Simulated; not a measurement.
# Li2MnN2: exchange against strain, a fit and a prediction

One exchange coupling of Li2MnN2 was computed for several values of isotropic strain. Fit a simple law to all rows but one, and predict the row left out.

Calculated with an electronic-structure code; LDA with U = 4 eV on Mn d; plane-wave spin-polarised DFT, collinear, default PAW files, exchange couplings from one run's states.

### Step 1. The structure

The structure is trigonal, space group P-3m1 (No. 164). Conventional cell: a = 3.026 Å, b = 3.026 Å, c = 5.423 Å, α = 90.00°, β = 90.00°, γ = 120.00°. Nearest to Li lie 4 N at 1.94 to 2.42 Å and 3 Li at 2.36 Å. Mn has 6 N at 2.05 Å nearest. Nearest to N lie 4 Li at 1.94 to 2.42 Å and 3 Mn at 2.05 Å. Farther neighbours and most contacts between anions are not listed.

Coordinates:

```cif
data_structure
_symmetry_space_group_name_H-M 'P-3m1'
_symmetry_Int_Tables_number 164
_cell_length_a 3.0263
_cell_length_b 3.0263
_cell_length_c 5.4232
_cell_angle_alpha 90.000
_cell_angle_beta 90.000
_cell_angle_gamma 120.000
_cell_volume 43.01
loop_
_atom_site_label
_atom_site_type_symbol
_atom_site_symmetry_multiplicity
_atom_site_Wyckoff_symbol
_atom_site_fract_x
_atom_site_fract_y
_atom_site_fract_z
_atom_site_occupancy
Li1 Li 2 d 0.66667 0.33333 0.35374 1
Mn1 Mn 1 a 0.00000 0.00000 0.00000 1
N1 N 2 d 0.66667 0.33333 0.80068 1
```

### Step 2. The reference run

Input file input.yaml:

```yaml
crystal:
  lattice:
    - [3.0263108743, 0.0, 0.0]
    - [-1.5131554371, 2.6208620969, 0.0]
    - [0.0, 0.0, 5.4232150044]
  atoms:
    - { symbol: Li, position: [0.66666667, 0.33333333, 0.353737] }
    - { symbol: Li, position: [0.33333333, 0.66666667, 0.646263] }
    - { symbol: Mn, position: [0.0, 0.0, 0.0], spin: 3.0 }
    - { symbol: "N", position: [0.66666667, 0.33333333, 0.800681] }
    - { symbol: "N", position: [0.33333333, 0.66666667, 0.199319] }
magnetization:
  spin_polarized: true
kpoints:
  mp_grid: { grid: [10, 10, 6] }
  band_path:
    path:
      - [0.0, 0.0, 0.0]
      - [0.5, 0.0, 0.0]
      - [0.3333333333, 0.3333333333, 0.0]
      - [0.0, 0.0, 0.0]
      - [0.0, 0.0, 0.5]
      - [0.5, 0.0, 0.5]
      - [0.3333333333, 0.3333333333, 0.5]
    npoints: 11
hamiltonian:
  xc: lda
  hubbard:
    sites: [{ species: Mn, l: d, u_eff: 4.0, starting_ns: occupation_matrices }]
    projectors: ortho-atomic
scf:
  occupations: { method: fermi_dirac, width: 0.05 }
  lower_state_search: "off"
output:
  write_bands: true
  eigenstates:
    nscf_kmesh: { grid: [10, 10, 6] }
    top_band: c32
    exchange_couplings: { magnetic: [{ species: Mn }] }
checkpoint:
  read: ground.run
```

Command:

```bash
dft run input.yaml --threads 4 --pin off --max-ram 8192MiB --backend cpu --events-out ev --progress --plain --runs-dir out
```

Numbers of over 12 decimals in the logs are rounded to 6 here.

Log:

```text
[...]
k-point 0 ↑: bands = [... 12 lower, 5.1011, 6.7422, 8.9240, 9.1160, 9.1160, 11.3738, 11.3738, 13.3598, ... 2 higher]
  k-point 1 ↑: bands = [... 12 lower, 5.1001, 6.7626, 8.6719, 9.0907, 9.0907, 11.4089, 11.4089, 13.5702, ... 2 higher]
  k-point 2 ↑: bands = [... 12 lower, 5.0981, 6.8256, 8.1719, 9.0424, 9.0424, 11.4774, 11.4774, 13.9604, ... 2 higher]
  k-point 71 ↓: bands = [... 12 lower, 6.7735, 6.8146, 11.6249, 12.0307, 12.0788, 13.0618, 13.1017, 15.0433, ... 2 higher]
Occupation matrices written to <dir>
[key lines of the parts left out:]
SCF converged after 13 iterations
Magnetization: 3.0000 μB (17.0000 up, 14.0000 down)
Free energy (F): -4992.202852 eV
Fermi energy:    9.507586 eV
```

Elapsed: 76 s, on 4 threads of Arm Neoverse V1, shared host; peak memory 0.92 GiB.

The state is ferromagnetic, the couplings are taken by the formula for constrained moments, and E = −Σ J_ij e_i·e_j over ordered pairs of unit vectors. The series follows the Mn–Mn pairs at 3.03 Å that are the strongest in this run. The other runs scale the cell and the atoms with it by 1 + ε, without relaxing, and converge the same order anew.

### Step 3. The series

| strain ε (%) | J (meV) | mean-field temperature (K) | largest moment (μB) | cheapest rotation on the mesh | gap |
| --- | --- | --- | --- | --- | --- |
| -4 | 6.454 | 224 | 2.70 | negative | open |
| -2 | ? | ? | ? | ? | ? |
| 0 | 8.986 | 368 | 2.96 | not negative | open |
| +2 | 10.26 | 453 | 3.11 | not negative | open |
| +4 | 11.63 | 549 | 3.26 | not negative | open |

The cheapest rotation is the lowest energy of a small turn of the moments; a negative one marks a state that is not the lowest by its couplings. Wanted: J at strain ε = -2 %.

### Step 4. The fit

J is a net of several terms, and no law is assured; as a first guess try a power of the distance, |J| ∝ d^(−n), a straight line of ln|J| against ln(1 + ε): ln|J| = a + b ln(1 + ε), with n = −b.

| x = ln(1 + ε) | y = ln\|J\| | x − x̄ | y − ȳ | fit |
| --- | --- | --- | --- | --- |
| -0.04082 | 1.865 | -0.0454 | -0.346 | 1.875 |
| 0 | 2.196 | -0.00455 | -0.0149 | 2.177 |
| 0.01980 | 2.328 | 0.0153 | 0.118 | 2.323 |
| 0.03922 | 2.454 | 0.0347 | 0.243 | 2.467 |

With x̄ = 0.004550 and ȳ = 2.211, least squares gives b = Σ(x − x̄)(y − ȳ)/Σ(x − x̄)² = 7.394 and a = ȳ − b x̄ = 2.177. At x = -0.02020 the line gives y = 2.028, so J = 7.60 meV.

### Step 5. What came out

```yaml
j_predicted_by_the_fit: 7.60 meV
j_of_the_withheld_run: 7.74 meV
mean_field_temperature_of_the_withheld_run: 289 K
largest_moment_of_the_withheld_run: 2.83 μB
its_cheapest_rotation_and_gap: negative, open
```

In words: The fit predicts 7.60 meV, and the withheld run gave 7.74 meV: a miss of 1.8 %. The line holds the rows used within 2 % of J. The mean exponent is n = -7.4; between neighbouring rows it runs from -8.1 to -6.5. This coupling grows as the lattice expands, against what falling overlap alone would give. In 2 of the 5 runs the program gave no Tyablikov temperature (state not lowest). Where the cheapest rotation is negative the state is not the lowest by its own couplings, or nearly so, and the mean-field temperature can be that of another order; the fit is made on J alone.

Caveats: Computed site moments are counted inside spheres whose size follows the cell. Atoms were strained with the cell and not relaxed. Temperatures are mean-field values for classical spins, which lie above the model's own transition. Against total energies, these couplings put the other orders at 0.42 meV («antiferro q=(0,0,1/2) +−», self-consistent 0.45), 73 meV («antiferro q=(0,1/2,1/2) +−», self-consistent 74) and 73 meV («antiferro q=(0,1/2,0) +−», self-consistent 74) a magnetic atom above «ferro +» (free energies at a smearing of 0.05 eV; pairs out to 11.3 Å, the last 1 Å of which moves the sums by up to 0.036 meV; q in fractions of the reciprocal vectors of the smallest cell). The cell is a computed entry of a database, at its computed volume; whether it is the phase that this substance takes at low temperature was not checked, so the results belong to this structure alone. Left out of this account: 1 Monte Carlo run that failed a check (kept pairs that miss the full mean field or do not join the spins in all directions, a cold end out of equilibrium, or a doubtful anisotropy). The program's own search for lower states was off in the run that this rests on.

[Logs and program files are shortened in this print: banners, set-up blocks, solver, clock and traceback lines can be left out without a mark of their own.]

[Logs are printed without paths, hosts, clocks, repeated set-up lines and the standing remarks that a program may print on its own settings, such as how far it seeks lower states.]

[Hosts, paths, dates, database ids (printed as entryN), source tags and the programs' standing remarks are cut or masked in the printed files.]

[Where a cell is said to come from a database of computed structures, the database is the Materials Project.]
